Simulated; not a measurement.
**Effective band structure of Cs3Sb**

Wanted: the spectral function A(k,E) of Cs3Sb along the parent's path.

Program: an electronic-structure code. Level of theory: DFT, r2SCAN, plane-wave PAW, default files, scalar-relativistic, in the first sound run; inputs show where later runs differ. Results are calculated unless marked as measured.

## Step 1: The starting structure

The structure is cubic, space group Fm-3m (No. 225). The conventional cell has a = 9.246 Å, b = 9.246 Å, c = 9.246 Å, α = 90.00°, β = 90.00°, γ = 90.00°. Nearest to Cs lie 8 Cs at 4.00 Å. Nearest to Cs lie 4 Cs at 4.00 Å and 4 Sb at 4.00 Å. Sb has 8 Cs at 4.00 Å nearest. Farther neighbours are not listed.

## Step 2: Unfolding onto the small cell

The supercell folds the bands of 4 small cells together. Projecting each state on the small cell's wave vectors undoes that and gives the initial-state part of what angle-resolved photoemission maps, without matrix elements.

Contents of input.yaml:

```yaml
crystal:
  lattice:
    - [0.0, 4.6227803162, 4.6227803162]
    - [4.6227803162, 0.0, 4.6227803162]
    - [4.6227803162, 4.6227803162, 0.0]
  atoms:
    - { symbol: Cs, position: [0.5, 0.5, 0.5] }
    - { symbol: Cs, position: [0.25, 0.25, 0.25] }
    - { symbol: Cs, position: [0.75, 0.75, 0.75] }
    - { symbol: Sb, position: [0.0, 0.0, 0.0] }
kpoints:
  mp_grid: { grid: [6, 6, 6] }
  band_path:
    path:
      - [[0.0, 0.0, 0.0], [0.5, 0.0, 0.5], [0.625, 0.25, 0.625]]
      - [[0.375, 0.375, 0.75], [0.0, 0.0, 0.0], [0.5, 0.5, 0.5], [0.5, 0.25, 0.75], [0.5, 0.0, 0.5]]
    npoints: 8
scf:
  occupations: { method: fermi_dirac, width: 0.02 }
  n_extra_bands: 11
hamiltonian:
  xc: r2scan
  pseudopotentials: { kind: paw }
output:
  forces: true
  stress: true
  dos:
    projected: true
    de: 0.05
    e_range: [-30, 12]
    nscf_kmesh: { grid: [8, 8, 8] }
  fatbands: true
  eigenstates:
    kpoints:
      - [0.0, 0.0, 0.0]
      - [0.08333333, 0.0, 0.08333333]
      - [0.16666667, 0.0, 0.16666667]
      - [0.25, 0.0, 0.25]
      - [0.33333333, 0.0, 0.33333333]
      - [0.41666667, 0.0, 0.41666667]
      # [... 42 more points ...]
      - [-0.33333333, -0.33333333, 0.0]
      - [-0.41666667, -0.41666667, 0.0]
    e_range: [-7.0, 6.0]
    unfold: { supercell_matrix: [[2, 1, 1], [1, 2, 1], [1, 1, 2]] }
```

Command:

```sh
$ dft run input.yaml --threads 4 --pin off --max-ram 8192MiB --backend cpu --events-out ev --progress --plain --runs-dir out
```

Numbers of over 12 decimals in the logs are rounded to 6 here.

The program printed:

```text
scf.n_extra_bands = 11 over 21 filled bands (N_el = 42.0): the run solves 32 bands
Engine: dft, x86_64-unknown-linux-gnu
Pseudopotentials: kind: paw
Pseudopotential: Cs, paw, valence charge 9, recommended cutoff 500 eV (meta_gga), Cs.paw
Pseudopotential: Sb, paw, valence charge 15, recommended cutoff 500 eV (meta_gga), Sb.paw
Functional definition: r2SCAN
  parameter k0 = 0.174
  parameter k1 = 0.065
  parameter a1 = 4.9479
  exchange = r2scan_x(k0 = k0, k1 = k1, a1 = a1)
  correlation = r2scan_c
Crystal: 4 atoms, lattice volume = 197.579 Å³
Basis set: ecut = 500 eV, 5029 PW (Γ), exchange–correlation on 192×192×192 points (64 copies of the dense FFT grid, shifted against one another)
Bands: 32, of which v1, the nominal top of the filled ones, is band 21 counted from 1 (20 counted from 0)
Symmetry: 48 space group operations
Space group: Fm-3m (ITA 225), of the structure as read, at distance tolerance 5.8e-5 Å
k-points: 16 of 216
Non-local potential: Cs, projectors of the file, l = 0: 3, l = 1: 2, l = 2: 2, l = 3: 2
Non-local potential: Sb, projectors of the file, l = 0: 2, l = 1: 2, l = 2: 2, l = 3: 2
PAW form: soft (Blöchl's): semilocal exchange-correlation on the pseudo side does not see the compensation charge
PAW frozen core: Cs, regenerated for the run's functional (the file was generated under x = pbe(κ = 0.804, μ = 0.219515), c = pbe(β = 0.066725))
PAW frozen core: Sb, regenerated for the run's functional (the file was generated under x = pbe(κ = 0.804, μ = 0.219515), c = pbe(β = 0.066725))
PAW one-centre angular grid: Cs, 302 points (default); XC on 160 Gauss nodes
PAW one-centre angular grid: Sb, 590 points (default); XC on 160 Gauss nodes
Initial density: superposition of atomic densities (neutral atoms: chi_scale 0, normalization atom), corrected by the library's trained network
Initial wavefunctions: pseudopotential atomic-orbital guess
Functional: x = r2scan, c = r2scan; τ floored in thin density (d = 2e-4 eV/Å³)
SCF iter   1: F=—  HF=-23558.988987 eV  |F-HF|=—  |Δ(HF+E_count)|=         —  Δρ=4.38e-3  dr2=1.02e-1  dr2_τ=2.20e-3  ethr=1.77e-3  ⟨swp⟩=11.5  Hψ=3043  notcnv=0
preconditioner: auto → Resta (q_TF=auto, 2.108 Å⁻¹)  ε∞=2.4  [insulator: Δε(μ)=1.379 eV  Ē_g=11.336 eV  σ=0.020 eV  W_gap=1.00  n_scr=26 (ndim 8)  ℏωp=13.5 eV  f_vac=0.000  D(μ)=0.00/eV (n_scr^D=0)  ε∞_Penn≈2.4]
SCF iter   2: F=—  HF=-23558.997545 eV  |F-HF|=—  |Δ(HF+E_count)|=   8.56e-3  Δρ=1.80e-3  dr2=9.15e-3  dr2_τ=5.03e-4  ethr=2.43e-4  ⟨swp⟩=3.0  Hψ=881  notcnv=0  defer=74
SCF iter   3: F=—  HF=-23558.997509 eV  |F-HF|=—  |Δ(HF+E_count)|=   3.64e-5  Δρ=6.79e-4  dr2=6.57e-4  dr2_τ=5.84e-5  ethr=2.18e-5  ⟨swp⟩=3.0  Hψ=776  notcnv=0  defer=74
SCF iter   4: F=—  HF=-23558.997796 eV  |F-HF|=—  |Δ(HF+E_count)|=   2.88e-4  Δρ=1.20e-4  dr2=3.51e-5  dr2_τ=8.92e-7  ethr=1.56e-6  ⟨swp⟩=2.4  Hψ=690  notcnv=0  defer=74
SCF iter   5: F=—  HF=-23558.997769 eV  |F-HF|=—  |Δ(HF+E_count)|=   2.78e-5  Δρ=2.03e-5  dr2=1.11e-6  dr2_τ=6.32e-8  ethr=8.35e-8  ⟨swp⟩=2.0  Hψ=766  notcnv=0  defer=74
SCF iter   6: F=-23558.997769 eV  HF=-23558.997769 eV  |F-HF|=1.21e-8  |Δ(HF+E_count)|=   3.10e-7  Δρ=4.55e-6  dr2=7.15e-8  dr2_τ=1.44e-9  ethr=2.38e-10  ⟨swp⟩=12.2  Hψ=2951  notcnv=0
SCF 1 converged in 6 iterations: F = -23558.997769 eV  dr2 = 7.15e-8
  greatest PAW one-centre occupation: 0.993 electrons in one spin orbital (limit 2), on the Sb atom at site 3 (counted from 0), in its partial waves of l = 2
NSCF: frozen V_eff on 50 k-points
NSCF: frozen V_eff on 29 k-points
[...]
SCF converged after 6 iterations
Free energy (F): -23558.997769 eV
Harris-Foulkes:  -23558.997769 eV  (|F-HF|=1.21e-8)
Internal energy: -23558.997769 eV  (E = F + TS)
E sigma→0 (E₀):  -23558.997769 eV
Fermi energy:    6.577928 eV
--- Per-component energies (eV) ---
  E_band       = -369.223492
  E_kinetic    = 634.008509
  E_local      = -2742.263388  (includes V_loc(G=0)·N_el)
  E_nonlocal   = 451.476620
  E_hartree    = 1172.851653
  E_xc         = -615.498388
  E_vxc        = -516.176298  (∫ρ·V_xc dr)
  E_paw        = -19883.126418  (= ΣΔE_a)
  E_vpaw       = -568.585908  (= ΣTr[D̂ρ^β])
  E_aug_tail   = -0.000001  (compensation charges beyond the density's cutoff)
  E_vtau       = 26.602181  (kinetic-family band-sum trace: ∫τ·v_τ [+ j·A + Jᵃ·Aᵃ] dr)
  E_ewald      = -2577.102030
  E_core_change = 0.655675  (= ΣΔE_core)
  E_smearing   = -0.000000  (= −TS)
  E_closure    = 0.000000  (closes the sum)
  Σ components = -23558.997769   (vs F -23558.997769, Δ=0.00e0)
--- Forces (eV/Å), atoms counted from 1 ---
  atom   1  Cs     0.00000000    -0.00000000    -0.00000000
  atom   2  Cs     0.00000000     0.00000000    -0.00000000
  atom   3  Cs    -0.00000000    -0.00000000     0.00000000
  atom   4  Sb    -0.00000000     0.00000000    -0.00000000
  max |Σ_I F_I| component: 8.10e-18 eV/Å
--- Stress (GPa, compression-positive) ---
       -0.096798      -0.000000      -0.000000
       -0.000000      -0.096798       0.000000
        0.000000      -0.000000      -0.096798
  P = ⅓ Tr σ = -0.0968 GPa (-0.968 kbar)
--- Band table (eV; the first three rows and the last of 16) ---
  k-point 0: bands = [... 17 lower, -1.4615, 5.5503, 5.5503, 5.5503, 7.1813, 7.3740, 7.3740, 9.4586, ... 7 higher]
  k-point 1: bands = [... 17 lower, -1.3910, 5.3470, 5.5181, 5.5181, 7.6900, 7.6900, 7.7889, 9.0756, ... 7 higher]
  k-point 2: bands = [... 17 lower, -1.2822, 5.2377, 5.4911, 5.4911, 8.4459, 8.4459, 8.5397, 8.8563, ... 7 higher]
  k-point 15: bands = [... 17 lower, -1.2129, 5.3187, 5.6694, 5.8025, 7.9206, 7.9573, 8.6567, 8.9908, ... 7 higher]
```

Wall time 6 s (4 threads of AMD EPYC 9R45, shared host); peak memory 1.1 GiB; 20 s of CPU time.

In the SCF lines HF is the Harris–Foulkes energy and dr2 the Hartree energy of the density residual, in eV; the loop may stop once dr2 is under the threshold and the program's other checks hold. Hψ counts applications of the Hamiltonian.

This step gave:

- free energy: -23558.9978 eV
- Fermi energy: 6.578 eV
- symmetry operations: 48
- pressure: -0.09680 GPa
- gap on the k-mesh: 1.243 eV
- zero of energy: valence-band maximum
- share of occupied states in no projected shell: 0.0106 of the occupied states in the window
- gap on the path: 1.243 eV
- least direct gap on the path: 1.512 eV
- valence top on path: 0 eV

A(k,E), total over k along the path and E. Zero: valence-band maximum.

Ten even steps from '0' (0.00 eV⁻¹) to '9' (2.14 eV⁻¹), each cell a mean:
```
014121000410220014411013000110
423410002322213424446425005521
124521003354231125431445101355
011341004111350022210155500121
021164145422412030000010620022
220017991034103210000000392014
400001520000001300000000042001
000000000000000000000000000000
001110000011000000000000000012
322222222333322322234322224332
121211122211232133332333212211
001010000000000000000000000000
000000000000000000000000000000
000000000000000000000000000000
000000000000000000000000000000
000000000000000000000000000000
000000000000000000000000000000
000000000000000000000000000000
000000000000000000000000000000
000000000000000000000000000000
000000000000000000000000000000
000000000000000000000000000000
```
Columns: k along the path (Å⁻¹) from 0 to 6.32 (not evenly spaced); rows upwards: E (eV) from -6.06 to 4.18.

The electronic bands at the labelled points (eV, zero at the valence-band maximum; v1 is the highest filled band, c1 the lowest empty one):

```
    point     v4     v3     v2     v1    c1    c2    c3    c4
        Γ  -7.40  -0.39  -0.39  -0.39  1.24  1.44  1.44  3.52
  halfway  -7.24  -0.95  -0.20  -0.20  1.84  2.16  2.44  2.93
        X  -7.16  -0.76   0.00   0.00  1.51  1.84  2.87  3.02
  halfway  -7.15  -0.72  -0.09  -0.06  1.67  1.89  2.81  3.09
        U  -7.15  -0.60  -0.28  -0.20  1.98  2.05  2.80  3.16
jump to K  -7.15  -0.60  -0.28  -0.20  1.98  2.05  2.80  3.16
  halfway  -7.24  -0.74  -0.50  -0.24  1.97  2.59  2.62  2.65
        Γ  -7.40  -0.39  -0.39  -0.39  1.24  1.44  1.44  3.52
  halfway  -7.27  -0.67  -0.44  -0.44  2.10  2.10  2.37  2.82
        L  -7.18  -0.71  -0.45  -0.45  2.70  2.92  2.92  3.39
  halfway  -7.17  -0.57  -0.44  -0.33  2.32  2.47  2.78  3.05
        W  -7.15  -0.46  -0.46  -0.18  2.04  2.43  2.43  2.95
  halfway  -7.15  -0.68  -0.17  -0.09  1.82  1.93  2.78  3.09
        X  -7.16  -0.76   0.00   0.00  1.51  1.84  2.87  3.02
```

Of the projections kept (Cs s, Cs p, Sb s, Sb p, not projected), the largest for each band there; the rest of the weight can lie on other orbitals:

```
point         v4         v3         v2         v1                  c1                  c2                  c3                  c4
    Γ  Sb s 0.74  Sb p 0.90  Sb p 0.90  Sb p 0.90           Cs s 0.74  not projected 1.00  not projected 1.00  not projected 1.00
    X  Sb s 0.92  Sb p 0.62  Sb p 0.93  Sb p 0.93           Cs s 0.66  not projected 0.51  not projected 1.00  not projected 1.00
    U  Sb s 0.92  Sb p 0.66  Sb p 0.73  Sb p 0.90  not projected 0.50  not projected 0.54  not projected 1.00  not projected 0.94
    K  Sb s 0.92  Sb p 0.66  Sb p 0.73  Sb p 0.90  not projected 0.50  not projected 0.54  not projected 1.00  not projected 0.94
    Γ  Sb s 0.74  Sb p 0.90  Sb p 0.90  Sb p 0.90           Cs s 0.74  not projected 1.00  not projected 1.00  not projected 1.00
    L  Sb s 0.84  Sb p 0.55  Sb p 0.87  Sb p 0.87  not projected 0.82  not projected 1.00  not projected 1.00           Cs s 0.70
```

Peaks of A(k,E) at the labelled points: for each region the eleven nearest the zero at most, each over 6 % of that point's highest, and the highest may be left out; weight and spread sum the levels within three half widths or 0.3 eV, so near peaks share levels. Peaks of the spectral function:

```
point  weight on  E (eV)  A (1/eV)  weight near the peak  rms spread of levels (eV)
    Γ      total   -0.38     1.322                 0.616                          0
    Γ      total    1.24     1.846                 0.867                       0.02
    Γ      total    3.52     1.729                 0.809                          0
    H      total   -0.38     1.221                 0.563                          0
    H      total    1.44     4.128                 1.958                      0.022
    N      total   -0.76     0.415                  0.17                          0
    N      total       0     1.188                 0.544                          0
    N      total    1.52     1.194                 0.878                      0.164
    N      total    1.82     1.068                 0.878                      0.164
    N      total    3.02     1.828                 0.982                      0.148
    P      total   -0.38     1.933                  0.91                          0
    P      total    1.26     0.177                 0.087                      0.091
    P      total    3.52       2.3                 1.075                          0
```

Edge weights, by row:

```
state (among the solved points)  E (eV)    k1    k2    k3  weight
                    valence top       0     0     0   0.5   0.272
                    valence top       0   0.5   0.5     0   0.272
                    valence top       0  0.25  0.25  0.75   0.228
                    valence top       0  0.75  0.75  0.25   0.228
              conduction bottom   1.243     0     0     0   0.858
              conduction bottom   1.243  0.75  0.75  0.75   0.058
              conduction bottom   1.243  0.25  0.25  0.25   0.058
              conduction bottom   1.243   0.5   0.5   0.5   0.026
```

The DOS has structure finer than the step of the table below, so its rows give means over 1 eV, whole bins alone (the curve runs from -29.1 to 3.92 eV). Peaks (eV: height): total -27.6: 100, -23.4: 33.1, -11.0: 38.6, -9.7: 43.9; Cs 5p -11.0: 37.8, -9.7: 43.7; Sb 5p -0.7: 4.93, -0.4: 11.7; Sb 5s -7.2: 14.8; Cs 6s -23.4: 1.15, -7.2: 1.07, -0.7: 2.16, 2.2: 2.70.

* holds the states left over by the projection beside any projected weight of its own. Table of DOS by E, zero at the valence-band maximum; means over each step; 7 of 8 lines; values in states/eV/cell:

```
E (eV)   total    Cs 5p    Sb 5p    Sb 5s    Cs 6s   Cs 6p*   Sb 4d
   -28    9.21   1.2e-4        0        0   5.3e-4        0    9.20
   -27   0.795        0        0        0   4.6e-5        0   0.795
   -26       0        0        0        0        0        0       0
   -25       0        0        0        0        0        0       0
   -24    2.00  0.00127  0.00129   6.8e-4   0.0994        0       0
   -23    4.00  0.00239   0.0146   1.9e-4    0.153        0       0
   -22       0        0        0        0        0        0       0
   -21       0        0        0        0        0        0       0
   -20       0        0        0        0        0        0       0
   -19       0        0        0        0        0        0       0
   -18       0        0        0        0        0        0       0
   -17       0        0        0        0        0        0       0
   -16       0        0        0        0        0        0       0
   -15       0        0        0        0        0        0       0
   -14       0        0        0        0        0        0       0
   -13       0        0        0        0        0        0       0
   -12       0        0        0        0        0        0       0
   -11    6.00     5.87   0.0183  0.00930   0.0959  0.00236       0
   -10    12.0     11.8   0.0542   0.0601    0.127  0.00696  1.2e-4
    -9       0        0        0        0        0        0       0
    -8       0        0        0        0        0        0       0
    -7    2.00        0  0.00121     1.72    0.158    0.125       0
    -6       0        0        0        0        0        0       0
    -5       0        0        0        0        0        0       0
    -4       0        0        0        0        0        0       0
    -3       0        0        0        0        0        0       0
    -2       0        0        0        0        0        0       0
    -1    2.07        0     1.38   0.0164    0.519    0.157       0
     0    3.93        0     3.31  0.00145    0.226    0.387       0
     1  0.0120        0   2.3e-4  0.00104  0.00347  0.00731       0
     2    3.88        0    0.152   0.0529     1.31     2.37  2.6e-4
     3    7.30        0    0.261   0.0720    0.802     6.16       0
```

Sums over each group's atoms; a table of it gives point samples, which can step over narrow peaks. Table of DOS of the group by E, zero at the valence-band maximum; 7 of 9 lines; values in states/eV:

```
E (eV)  Cs2: Cs 5p  Cs1: Cs 5p  Sb4: Sb 5p  Sb4: Sb 5s  Cs2: Cs 6s  Cs1: Cs 6s  Sb4: Sb 4d
   -12           0           0           0           0           0           0           0
   -10        10.2       0.225      0.0791       0.126       0.109       0.242      1.6e-4
    -8           0           0           0           0           0           0           0
    -6           0           0           0           0           0           0           0
    -4           0           0           0           0           0           0           0
    -2           0           0           0           0           0           0           0
     0           0           0       0.959      6.5e-5      0.0225     0.00659           0
     2           0           0       0.126      0.0406       0.540       0.897      3.4e-4
```

Simulated valence spectra by photon energy, shown to 13 eV, since a deeper line would dwarf them at some energies; the 100 % can be that line's tail at the edge; this run's widths, added to any smearing of the DOS itself: Gaussian 0.45 eV, Lorentzian 0.05 eV plus 0.05 an eV of depth. Intensity against binding energy, zero at the valence-band maximum; values in % of the maximum within 13 eV:

```
binding energy (eV)  21.2 eV  60 eV  1486.7 eV  5414.7 eV  9251.7 eV
               -1.0    0.193   1.49      0.382      0.314      0.310
               -0.5    0.368   1.80      0.700      0.609      0.596
                0.0     6.03   10.5       11.1       10.2       9.83
                0.5     12.9   21.5       24.0       22.4       21.7
                1.0     2.72   5.83       5.27       4.96       4.92
                1.5    0.369   1.99      0.683      0.598      0.597
                2.0    0.291   1.91      0.519      0.444      0.447
                2.5    0.295   1.97      0.512      0.439      0.445
                3.0    0.322   2.06      0.543      0.471      0.480
                3.5    0.363   2.18      0.598      0.527      0.541
                4.0    0.420   2.32      0.676      0.608      0.629
                4.5    0.494   2.50      0.785      0.724      0.756
                5.0    0.593   2.73      0.943      0.896      0.948
                5.5    0.729   3.05       1.19       1.18       1.27
                6.0    0.920   3.58       1.67       1.75       1.95
                6.5     1.21   5.11       3.22       3.73       4.41
                7.0     1.69   12.4       11.1       14.2       17.8
                7.5     2.40   10.9       9.31       11.5       14.1
                8.0     3.75   7.43       5.23       5.53       6.00
                8.5     6.99   9.97       7.67       7.69       7.85
                9.0     18.4   20.9       18.8       18.8       18.8
                9.5     69.9   70.8       70.0       70.0       70.0
               10.0     88.4   88.9       88.5       88.5       88.5
               10.5     44.5   46.6       44.8       44.7       44.7
               11.0     54.8   56.7       54.9       54.8       54.8
               11.5        -   26.3       23.4       23.2       23.2
               12.0        -   11.7       8.12       7.94       7.94
               12.5        -   8.28       4.33       4.12       4.13
```

[end of part 1 of 2]

[Logs are printed without paths, hosts, clocks, repeated set-up lines and the standing remarks that a program may print on its own settings, such as how far it seeks lower states.]

[Hosts, paths, dates, database ids (printed as entryN), source tags and the programs' standing remarks are cut or masked in the printed files.]

[Maps of the electrostatic potential energy from the program leave out the sawtooth potential of an applied field or a dipole correction, so their vacuum need not be flat; work functions include it.]
